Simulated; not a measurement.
**Mo_Si (−1) in a 72-atom cell of SiO2 (P3_121)**

Aim: the structure, spin and electronic states of Mo_Si in SiO2 (P3_121) with charge −1. The model is a cell of 72 host atoms with 1 Si taken out and 1 Mo put in.

Program: an electronic-structure code. Level of theory: plane-wave PAW DFT, r2SCAN; relaxation and single points of a defect supercell at fixed charge in a uniform background. Results are calculated unless marked as measured.

### Step 1. Set-up

The cell holds 72 atoms: 23 Si, 48 O and 1 Mo. Its edges and angles: a = 9.842 Å, b = 9.842 Å, c = 10.833 Å, α = 90.0°, β = 90.0°, γ = 120.0°. It derives from SiO2 (space group P3_121). Nearest the centre at fractional (0.266, 0.266, 0.500): Mo10 at 0.00 Å, O9 at 1.61 Å, O14 at 1.61 Å, O16 at 1.62 Å, O4 at 1.62 Å, Si30 at 3.06 Å, Si38 at 3.06 Å, Si12 at 3.06 Å. The cell carries charge −1.

Known beforehand: the electronic dielectric constant, (2.49, 2.49, 2.52), and the static one, (4.64, 4.64, 4.86), computed on the host (DFPT, PBEsol, on the r2SCAN cell), and a cell off the functional's own equilibrium shifts the ionic part.

The cell's shortest repeat is 9.8 Å.

The total moment is held at 1 μB.

### Step 2. Geometry, r2SCAN

Random displacements of about 0.05 Å break the site symmetry at the start, so that the relaxation can reach a distorted minimum if there is one. Forces are taken at one point at (¼, ¼, ¼). The cell holds 1 electron more than the neutral one, with a uniform background that keeps it neutral on the whole. The electron count is odd, so at least one spin is unpaired; this run locks the moment at 1 μB.

File qm1_M1.relax/input.yaml:

```yaml
crystal:
  lattice:
    - [9.84220413, 0.0, 0.0]
    - [-4.92110207, 8.52359881, 0.0]
    - [0.0, 0.0, 10.83306953]
  atoms:
    - { symbol: Si, position: [0.26551436, 0.26551436, 0.0] }
    - { symbol: Si, position: [0.0, 0.23448564, 0.33333333] }
    - { symbol: Si, position: [0.23448564, 0.0, 0.16666667] }
    - { symbol: O, position: [0.13451903, 0.2066065, 0.39229212] }
    - { symbol: O, position: [0.2933935, 0.42791253, 0.05895878] }
    - { symbol: O, position: [0.07208747, 0.36548097, 0.22562545] }
    - { symbol: O, position: [0.2066065, 0.13451903, 0.10770788] }
    - { symbol: O, position: [0.36548097, 0.07208747, 0.27437455] }
    - { symbol: O, position: [0.42791253, 0.2933935, 0.44104122] }
    - { symbol: Mo, position: [0.26551436, 0.26551436, 0.5], spin: 1.0 }
    - { symbol: Si, position: [0.0, 0.23448564, 0.83333333] }
    - { symbol: Si, position: [0.23448564, 0.0, 0.66666667] }
    - { symbol: O, position: [0.13451903, 0.2066065, 0.89229212] }
    - { symbol: O, position: [0.2933935, 0.42791253, 0.55895878] }
    - { symbol: O, position: [0.07208747, 0.36548097, 0.72562545] }
    - { symbol: O, position: [0.2066065, 0.13451903, 0.60770788] }
    - { symbol: O, position: [0.36548097, 0.07208747, 0.77437455] }
    - { symbol: O, position: [0.42791253, 0.2933935, 0.94104122] }
    - { symbol: Si, position: [0.26551436, 0.76551436, 0.0] }
    - { symbol: Si, position: [0.0, 0.73448564, 0.33333333] }
    - { symbol: Si, position: [0.23448564, 0.5, 0.16666667] }
    - { symbol: O, position: [0.13451903, 0.7066065, 0.39229212] }
    - { symbol: O, position: [0.2933935, 0.92791253, 0.05895878] }
    - { symbol: O, position: [0.07208747, 0.86548097, 0.22562545] }
    - { symbol: O, position: [0.2066065, 0.63451903, 0.10770788] }
    - { symbol: O, position: [0.36548097, 0.57208747, 0.27437455] }
    - { symbol: O, position: [0.42791253, 0.7933935, 0.44104122] }
    - { symbol: Si, position: [0.26551436, 0.76551436, 0.5] }
    - { symbol: Si, position: [0.0, 0.73448564, 0.83333333] }
    - { symbol: Si, position: [0.23448564, 0.5, 0.66666667] }
    - { symbol: O, position: [0.13451903, 0.7066065, 0.89229212] }
    - { symbol: O, position: [0.2933935, 0.92791253, 0.55895878] }
    - { symbol: O, position: [0.07208747, 0.86548097, 0.72562545] }
    - { symbol: O, position: [0.2066065, 0.63451903, 0.60770788] }
    - { symbol: O, position: [0.36548097, 0.57208747, 0.77437455] }
    - { symbol: O, position: [0.42791253, 0.7933935, 0.94104122] }
    - { symbol: Si, position: [0.76551436, 0.26551436, 0.0] }
    - { symbol: Si, position: [0.5, 0.23448564, 0.33333333] }
    - { symbol: Si, position: [0.73448564, 0.0, 0.16666667] }
    - { symbol: O, position: [0.63451903, 0.2066065, 0.39229212] }
    - { symbol: O, position: [0.7933935, 0.42791253, 0.05895878] }
    - { symbol: O, position: [0.57208747, 0.36548097, 0.22562545] }
    - { symbol: O, position: [0.7066065, 0.13451903, 0.10770788] }
    - { symbol: O, position: [0.86548097, 0.07208747, 0.27437455] }
    - { symbol: O, position: [0.92791253, 0.2933935, 0.44104122] }
    - { symbol: Si, position: [0.76551436, 0.26551436, 0.5] }
    - { symbol: Si, position: [0.5, 0.23448564, 0.83333333] }
    - { symbol: Si, position: [0.73448564, 0.0, 0.66666667] }
    - { symbol: O, position: [0.63451903, 0.2066065, 0.89229212] }
    - { symbol: O, position: [0.7933935, 0.42791253, 0.55895878] }
    - { symbol: O, position: [0.57208747, 0.36548097, 0.72562545] }
    - { symbol: O, position: [0.7066065, 0.13451903, 0.60770788] }
    - { symbol: O, position: [0.86548097, 0.07208747, 0.77437455] }
    - { symbol: O, position: [0.92791253, 0.2933935, 0.94104122] }
    - { symbol: Si, position: [0.76551436, 0.76551436, 0.0] }
    - { symbol: Si, position: [0.5, 0.73448564, 0.33333333] }
    - { symbol: Si, position: [0.73448564, 0.5, 0.16666667] }
    - { symbol: O, position: [0.63451903, 0.7066065, 0.39229212] }
    - { symbol: O, position: [0.7933935, 0.92791253, 0.05895878] }
    - { symbol: O, position: [0.57208747, 0.86548097, 0.22562545] }
    - { symbol: O, position: [0.7066065, 0.63451903, 0.10770788] }
    - { symbol: O, position: [0.86548097, 0.57208747, 0.27437455] }
    - { symbol: O, position: [0.92791253, 0.7933935, 0.44104122] }
    - { symbol: Si, position: [0.76551436, 0.76551436, 0.5] }
    - { symbol: Si, position: [0.5, 0.73448564, 0.83333333] }
    - { symbol: Si, position: [0.73448564, 0.5, 0.66666667] }
    - { symbol: O, position: [0.63451903, 0.7066065, 0.89229212] }
    - { symbol: O, position: [0.7933935, 0.92791253, 0.55895878] }
    - { symbol: O, position: [0.57208747, 0.86548097, 0.72562545] }
    - { symbol: O, position: [0.7066065, 0.63451903, 0.60770788] }
    - { symbol: O, position: [0.86548097, 0.57208747, 0.77437455] }
    - { symbol: O, position: [0.92791253, 0.7933935, 0.94104122] }
  host:
    repeats: [2, 2, 2]
    atoms:
      - { symbol: Si, position: [0.53102872, 0.53102872, 0.0] }
      - { symbol: Si, position: [0.0, 0.46897128, 0.66666667] }
      # ... 7 more atoms of the perfect host
total_charge: -1
basis:
  ecutwfc: 500
  xc_grid: 2
hamiltonian:
  xc: r2scan
  pseudopotentials: { kind: paw, paw: { folder: soft_1 } }
kpoints:
  mp_grid: { grid: [1, 1, 1], shift: [0.25, 0.25, 0.25] }
magnetization:
  spin_polarized: true
  initial_magnetization: 1
  spin_locking: { lock_magnetization: hard }
scf:
  occupations: { method: fixed }
  max_iter: 60
output:
  forces: true
  charged_corrections:
    epsilon: [2.49, 2.49, 2.52]
    static_epsilon: [4.64, 4.64, 4.86]
    defect_position: [0.265514, 0.265514, 0.5]
relax:
  f_tol: 0.02
  max_steps: 80
  random_displacement: { amplitude: 0.05, seed: 4971 }
checkpoint:
  write: "../qm1_M1.relax.run"
  compress: false
  write_wavefunctions: true
  write_every: 100000
```

Launch:

```bash
$ dft run input.yaml --threads 4 --pin off --max-ram 15073MiB --backend cpu --events-out ev --progress --plain --runs-dir out
```

Numbers of over 12 decimals in the logs are rounded to 6 here.

Log:

```text
[... repeated set-up lines and file paths are left out, and long positions are rounded to six places ...]
Warning: This run holds its total moment fixed (magnetization.spin_locking.lock_magnetization: hard) and mixes its density by anderson or broyden (scf.mixing.algorithm, typed or taken by auto). [...]
Engine: dft, x86_64-unknown-linux-gnu
Pseudopotentials: kind: paw
Pseudopotential: Si, paw, valence charge 4, recommended cutoff 500 eV (meta_gga), soft_1/Si.paw
Pseudopotential: O, paw, valence charge 6, recommended cutoff 500 eV (meta_gga), soft_1/O.paw
Pseudopotential: Mo, paw, valence charge 14, recommended cutoff 500 eV (meta_gga), soft_1/Mo.paw
Functional definition: r2SCAN
  parameter k0 = 0.174
  parameter k1 = 0.065
  parameter a1 = 4.9479
  exchange = r2scan_x(k0 = k0, k1 = k1, a1 = a1)
  correlation = r2scan_c
Crystal: 72 atoms, lattice volume = 908.797 Å³
Basis set: ecut = 500 eV, 23025 PW (Γ), exchange–correlation on 144×144×160 points (8 copies of the dense FFT grid, shifted against one another)
Bands: 270, of which v1, the nominal top of the filled ones, is band 198 counted from 1 (197 counted from 0)
Symmetry: 1 space group operations
k-points: 1
Non-local potential: Si, projectors of the file, l = 0: 2, l = 1: 2, l = 2: 1
Non-local potential: O, projectors of the file, l = 0: 2, l = 1: 2, l = 2: 1
Non-local potential: Mo, projectors of the file, l = 0: 3, l = 1: 2, l = 2: 2, l = 3: 1
PAW form: soft (Blöchl's): semilocal exchange-correlation on the pseudo side does not see the compensation charge
PAW frozen core: Si, regenerated for the run's functional (the file was generated under x = pbe(κ = 0.804, μ = 0.219515), c = pbe(β = 0.066725))
PAW frozen core: O, regenerated for the run's functional (the file was generated under x = pbe(κ = 0.804, μ = 0.219515), c = pbe(β = 0.066725))
PAW frozen core: Mo, regenerated for the run's functional (the file was generated under x = pbe(κ = 0.804, μ = 0.219515), c = pbe(β = 0.066725))
PAW one-centre angular grid: Si, 302 points (default); XC on 160 Gauss nodes
PAW one-centre angular grid: O, 302 points (default); XC on 160 Gauss nodes
PAW one-centre angular grid: Mo, 590 points (default); XC on 160 Gauss nodes
Initial density: superposition of atomic densities (chi_scale 0.1, normalization cell, long waves kept (reshape's long-wave potential 0.23 eV rms))
Starting moments: Σ|m| = 1 μB on 1 of 72 sites
Initial wavefunctions: pseudopotential atomic-orbital guess
Functional: x = r2scan, c = r2scan; τ floored in thin density (d = 2e-4 eV/Å³)
SCF iter   1: F=—  HF=-47053.586720 eV  |F-HF|=—  |Δ(HF+E_count)|=         —  Δρ=6.43e-2 (↑6.42e-2 ↓6.43e-2)  dr2=1.43e2  dr2_τ=4.32e0  dr2_m=2.27e-1  M=1.000 μB ∫|m|=1.040 μB  β_m=1.20  ethr=3.10e-3  ⟨swp⟩=5.0  Hψ=1767  notcnv=0  defer=140
preconditioner: auto → Resta (q_TF=auto, 2.375 Å⁻¹)  ε∞=3.0  [insulator: Δε(μ)=0.113 eV  Ē_g=14.988 eV  n_scr=212 (ndim 8)  ℏωp=21.0 eV  f_vac=0.005  ε∞_Penn≈3.0]
spin=Collinear: Resta preconditioning applied to the charge; magnetization (m = ρ↑ − ρ↓) channel mixes plain (no charge-response kernel on spin).
SCF iter   2: F=—  HF=-47027.091251 eV  |F-HF|=—  |Δ(HF+E_count)|=    2.65e1  Δρ=3.25e-2 (↑3.25e-2 ↓3.25e-2)  dr2=3.90e1  dr2_τ=4.07e-1  dr2_m=2.43e-3  M=1.000 μB ∫|m|=1.081 μB  β_m=1.20  ethr=3.10e-3  ⟨swp⟩=3.0  Hψ=978  notcnv=0  defer=137  κ⁻¹=1.0e0(r=1)
SCF iter   3: F=—  HF=-47025.893928 eV  |F-HF|=—  |Δ(HF+E_count)|=    1.20e0  Δρ=1.88e-2 (↑1.88e-2 ↓1.82e-2)  dr2=1.36e1  dr2_τ=1.92e-1  dr2_m=7.29e-3  M=1.000 μB ∫|m|=1.070 μB  β_m=1.20  ethr=3.10e-3  ⟨swp⟩=3.0  Hψ=937  notcnv=0  defer=137  κ⁻¹=1.6e-1(r=2)
SCF iter   4: F=—  HF=-47025.060819 eV  |F-HF|=—  |Δ(HF+E_count)|=   8.33e-1  Δρ=1.55e-2 (↑1.55e-2 ↓1.55e-2)  dr2=8.12e0  dr2_τ=7.78e-2  dr2_m=1.12e-3  M=1.000 μB ∫|m|=1.120 μB  β_m=1.20  ethr=3.10e-3  ⟨swp⟩=3.0  Hψ=489  notcnv=0  defer=138  κ⁻¹=5.1e-3(r=3)
SCF iter   5: F=—  HF=-47027.974115 eV  |F-HF|=—  |Δ(HF+E_count)|=    2.91e0  Δρ=1.42e-2 (↑1.21e-2 ↓1.42e-2)  dr2=1.20e1  dr2_τ=1.49e-1  dr2_m=1.84e-2  M=1.000 μB ∫|m|=1.125 μB  β_m=1.20  ethr=2.06e-3  ⟨swp⟩=3.5  Hψ=1179  notcnv=0  defer=140  κ⁻¹=9.8e-4(r=4)
SCF iter   6: F=—  HF=-47026.538007 eV  |F-HF|=—  |Δ(HF+E_count)|=    1.44e0  Δρ=1.02e-2 (↑1.02e-2 ↓9.96e-3)  dr2=6.94e0  dr2_τ=6.78e-2  dr2_m=7.36e-4  M=1.000 μB ∫|m|=1.082 μB  β_m=1.20  ethr=2.06e-3  ⟨swp⟩=3.0  Hψ=573  notcnv=0  defer=140  κ⁻¹=9.8e-4(r=5)
SCF iter   7: F=—  HF=-47025.579486 eV  |F-HF|=—  |Δ(HF+E_count)|=   9.59e-1  Δρ=7.33e-3 (↑4.50e-3 ↓7.33e-3)  dr2=3.93e-1  dr2_τ=2.72e-2  dr2_m=2.18e-1  M=1.000 μB ∫|m|=2.541 μB  β_m=1.20  ethr=1.76e-3  ⟨swp⟩=3.0  Hψ=568  notcnv=0  defer=139  κ⁻¹=5.9e-4(r=6)
SCF iter   8: F=—  HF=-47025.851742 eV  |F-HF|=—  |Δ(HF+E_count)|=   2.72e-1  Δρ=2.09e-3 (↑1.61e-3 ↓2.09e-3)  dr2=5.58e-2  dr2_τ=3.30e-3  dr2_m=1.02e-2  M=1.000 μB ∫|m|=2.719 μB  β_m=1.20  ethr=9.95e-5  ⟨swp⟩=3.0  Hψ=971  notcnv=0  defer=140  κ⁻¹=5.9e-4(r=7)
SCF iter   9: F=—  HF=-47025.893697 eV  |F-HF|=—  |Δ(HF+E_count)|=   4.20e-2  Δρ=1.13e-3 (↑1.13e-3 ↓1.11e-3)  dr2=8.66e-3  dr2_τ=9.45e-4  dr2_m=7.44e-3  M=1.000 μB ∫|m|=2.772 μB  β_m=1.20  ethr=1.41e-5  ⟨swp⟩=3.5  Hψ=1082  notcnv=0  defer=141  κ⁻¹=3.7e-5(r=8)
[...]
relax step  17: F+E_penalty+E_count = -47038.19135776 eV  Δ(F+E_penalty+E_count) = -1.736e-4 eV  max|allowed force component| = 3.044e-2 eV/Å  Δτ_max = 0.0070 Å  (9 SCF iters, accepted)
[...]
relax step  18: F+E_penalty+E_count = -47038.19152910 eV  Δ(F+E_penalty+E_count) = -1.713e-4 eV  max|allowed force component| = 5.774e-3 eV/Å  Δτ_max = 0.0026 Å  (7 SCF iters, accepted)
NSCF: frozen V_eff on 1 k-points
the band table was solved once a step of the walk had ended and its energy, with any forces and stress, was formed, with the checks that follow a solve (2823 applications of the Hamiltonian). They found nothing against the state; [...]
iter 1 solved again at ethr=1.54e-11 eV; its pass at ethr=3.10e-3 eV (dr2=6.08e-8 eV) is discarded
SCF iter   1: F=—  HF=-47038.191529 eV  |F-HF|=—  |Δ(HF+E_count)|=         —  Δρ=1.82e-6 (↑1.79e-6 ↓1.82e-6)  dr2=6.07e-8  dr2_τ=8.81e-10  dr2_m=6.51e-10  M=1.000 μB ∫|m|=1.411 μB  β_m=1.20  ethr=1.54e-11  ⟨swp⟩=1.0  Hψ=1502  notcnv=0
SCF iter   2: F=-47038.191529 eV  HF=-47038.191529 eV  |F-HF|=2.54e-8  |Δ(HF+E_count)|=   1.96e-8  Δρ=1.41e-6 (↑1.35e-6 ↓1.41e-6)  dr2=3.69e-8  dr2_τ=4.63e-10  dr2_m=4.07e-10  M=1.000 μB ∫|m|=1.411 μB  ethr=1.54e-11  ⟨swp⟩=3.0  Hψ=1338  notcnv=0
SCF 19 converged in 2 iterations: F = -47038.191529 eV  dr2 = 3.69e-8
NSCF: frozen V_eff on 1 k-points
the band table was solved once a step of the walk had ended and its energy, with any forces and stress, was formed, with the checks that follow a solve (1883 applications of the Hamiltonian). They found nothing against the state; [...]
SCF converged after 2 iterations
Stability not checked: this state was not tested for a lower state beside it, because the mixer in use, unlike msr1, does not test its closes by its own steps (another_mixer; see scf.mixing.algorithm and scf.lower_state_search)
Magnetization: 1.0000 μB (198.0000 up, 197.0000 down)
Absolute magnetization: 1.4549 μB (∫|ρ↑−ρ↓|, with the PAW one-centre terms)
Spin contamination: 0.1974 ħ² per cell (⟨S²⟩ above its minimum at these occupations)
Per-site moments (μB) at R_I (Å): [(1.2838333386667067e-5, 0.664871), (0.000905382, 0.658749), (1.3111536805600357e-6, 0.663847), [... 69 left out ...]
Free energy (F): -47038.191529 eV
Harris-Foulkes:  -47038.191529 eV  (|F-HF|=2.54e-8)
Internal energy: -47038.191529 eV  (E = F + TS)
E sigma→0 (E₀):  -47038.191529 eV
Fermi energy:    7.096757 (↑ 6.838634, ↓ 7.096757) eV
--- Per-component energies (eV) ---
  E_band       = -2101.768786
  E_kinetic    = 9785.852921
  E_local      = -24840.753556  (includes V_loc(G=0)·N_el)
  E_nonlocal   = 3124.960947
  E_hartree    = 9139.869131
  E_xc         = -4846.514263
  E_vxc        = -6425.055084  (∫ρ·V_xc dr)
  E_paw        = -23114.122266  (= ΣΔE_a)
  E_vpaw       = -2429.125194  (= ΣTr[D̂ρ^β])
  E_aug_tail   = 0.013520  (compensation charges beyond the density's cutoff)
  E_vtau       = 402.599640  (kinetic-family band-sum trace: ∫τ·v_τ [+ j·A + Jᵃ·Aᵃ] dr)
  E_ewald      = -16283.985626
  E_core_change = -3.512336  (= ΣΔE_core)
  E_smearing   = -0.000000  (= −TS)
  E_closure    = 0.000000  (closes the sum)
  E_deformation_potential = -12.068706  (in the stress; not in F)
  Σ components = -47038.191529   (vs F -47038.191529, Δ=0.00e0)
--- Forces (eV/Å), atoms counted from 1 ---
  atom   1  Si    -0.00043039    -0.00080322     0.00023908
  atom   2  Si     0.00111896     0.00211201     0.00031439
  [... 1 atom left out ...]
  atom   4  O     -0.00168317     0.00153092    -0.00160548
  [... 4 atoms left out ...]
  atom   9  O      0.00111120     0.00290095     0.00236179
  atom  10  Mo    -0.00360605    -0.00575904    -0.00026198
  [... 1 atom left out ...]
  atom  12  Si     0.00131549     0.00123729     0.00080313
  [... 1 atom left out ...]
  atom  14  O      0.00102163     0.00269704    -0.00187833
  [... 1 atom left out ...]
  atom  16  O      0.00253966    -0.00083715     0.00122531
  [... 13 atoms left out ...]
  atom  30  Si    -0.00240036     0.00101317    -0.00155979
  [... 1 atom left out ...]
  atom  32  O      0.00093502     0.00015684    -0.00164162
  [... 5 atoms left out ...]
  atom  38  Si     0.00264754    -0.00189304     0.00061515
  [... 34 atoms left out ...]
  max |Σ_I F_I| component: 1.61e-3 eV/Å
--- Charged-cell corrections in eV (Makov–Payne, q = -1.000 e, ε = [4.640, 4.640, 4.860]) ---
  F (periodic)     = -47038.191529  (uncorrected; the corrections below are reported, never added to it)
  E_corr1          = +0.447975  (monopole, q²α_M/2ε̄L, of the cell on which ε is isotropic)
  F Makov-Payne    = -47037.743555  (F + E_corr1; no measured alignment; for a localised charge, not one spread in a band: unchecked)
  no potential alignment in this run, which stands beside a crystal: run the host's input off dft write-host-input, and read the two finished runs by dft place-levels (neither reads a slab, a wire or a sheet, whose cell leaves a vacuum)
--- Band table (eV) ---
  k-point 0 ↑: bands = ["-57.0015", "-30.8108", "-30.7800", "-29.9687", [... 262 left out ...] "14.9980", "15.0797", "15.1352", "15.1646"]
  k-point 0 ↓: bands = ["-56.2873", "-29.9032", "-29.8046", "-29.4330", [... 262 left out ...] "15.0049", "15.0872", "15.1419", "15.1706"]
--- Relaxed structure (18 steps of the walk, 18 accepted, 0 SCFs on fresh bases) ---
  F+E_penalty+E_count = -47038.19152910 eV   max|allowed force component| = 5.774e-3 eV/Å
  atoms:
    - { symbol: Si, position: [0.268841, 0.270147, 0.000229] }
    - { symbol: Si, position: [-0.005628, 0.223837, 0.328624] }
    [... 1 atom left out ...]
    - { symbol: O, position: [0.117072, 0.170224, 0.367380] }
    [... 4 atoms left out ...]
    - { symbol: O, position: [0.470098, 0.354547, 0.413150] }
    - { symbol: Mo, position: [0.267265, 0.268502, 0.500075] }
    [... 1 atom left out ...]
    - { symbol: Si, position: [0.222494, -0.004197, 0.671850] }
    [... 1 atom left out ...]
    - { symbol: O, position: [0.353011, 0.471169, 0.587365] }
    [... 1 atom left out ...]
    - { symbol: O, position: [0.169183, 0.118727, 0.633102] }
    [... 13 atoms left out ...]
    - { symbol: Si, position: [0.246229, 0.511988, 0.672122] }
    [... 1 atom left out ...]
    - { symbol: O, position: [0.285401, 0.930575, 0.560302] }
    [... 5 atoms left out ...]
    - { symbol: Si, position: [0.510770, 0.247642, 0.328367] }
    [... 34 atoms left out ...]
```

Elapsed: 11 min, on 4 threads of Intel Xeon 6975P-C (Granite Rapids), shared host; peak memory 3.8 GiB; 42 min of CPU time.

Relaxation path:

```tsv
step	energy less that of the first step (eV)	largest force component (eV/Å)
1	0.0000	14.0289
2	-8.3620	4.4273
3	-10.7554	2.7123
4	-11.6879	0.5262
5	-11.8369	0.8627
6	-11.9506	0.9856
7	-12.0645	0.4051
8	-12.1785	0.2614
9	-12.1893	0.6394
10	-12.2127	0.0716
11	-12.2154	0.1127
12	-12.2177	0.0212
13	-12.2183	0.0201
14	-12.2357	0.1627
15	-12.2368	0.0963
16	-12.2382	0.0362
17	-12.2383	0.0304
18	-12.2385	0.0058
```

The atoms that moved most (Å, from the sites as typed, ahead of the random displacement, the mean shift of all atoms taken out):

```tsv
atom	dx	dy	dz	length
O9	0.124	0.515	-0.305	0.611
O14	0.383	0.362	0.305	0.609
O4	0.017	-0.317	-0.272	0.418
O16	-0.281	-0.141	0.273	0.416
O42	0.240	-0.176	-0.259	0.395
O35	-0.273	0.120	0.259	0.395
O41	0.152	0.075	-0.120	0.208
O36	-0.012	0.169	0.119	0.207
```

The largest force component ends at 0.0058 eV/Å, within the tolerance of 0.02 eV/Å. The energy fell by 12.24 eV, counted from the randomly displaced start.

Neighbours of Mo10 at the end:

```tsv
atom	distance (Å)
O4	1.938
O16	1.939
O9	1.974
O14	1.975
Si2	3.111
Si12	3.111
Si38	3.121
Si30	3.123
```

(Continued in part 2 of 2.)

[Logs are printed without paths, hosts, clocks, repeated set-up lines and the standing remarks that a program may print on its own settings, such as how far it seeks lower states.]

[Hosts, paths, dates, database ids (printed as entryN), source tags and the programs' standing remarks are cut or masked in the printed files.]

[A defect's name tells the site on which it was built; relaxed atoms can leave that site.]

[For some hosts the program warned that the k-mesh of the response run may be too coarse for force constants and the static dielectric constant; such warnings are not shown here.]
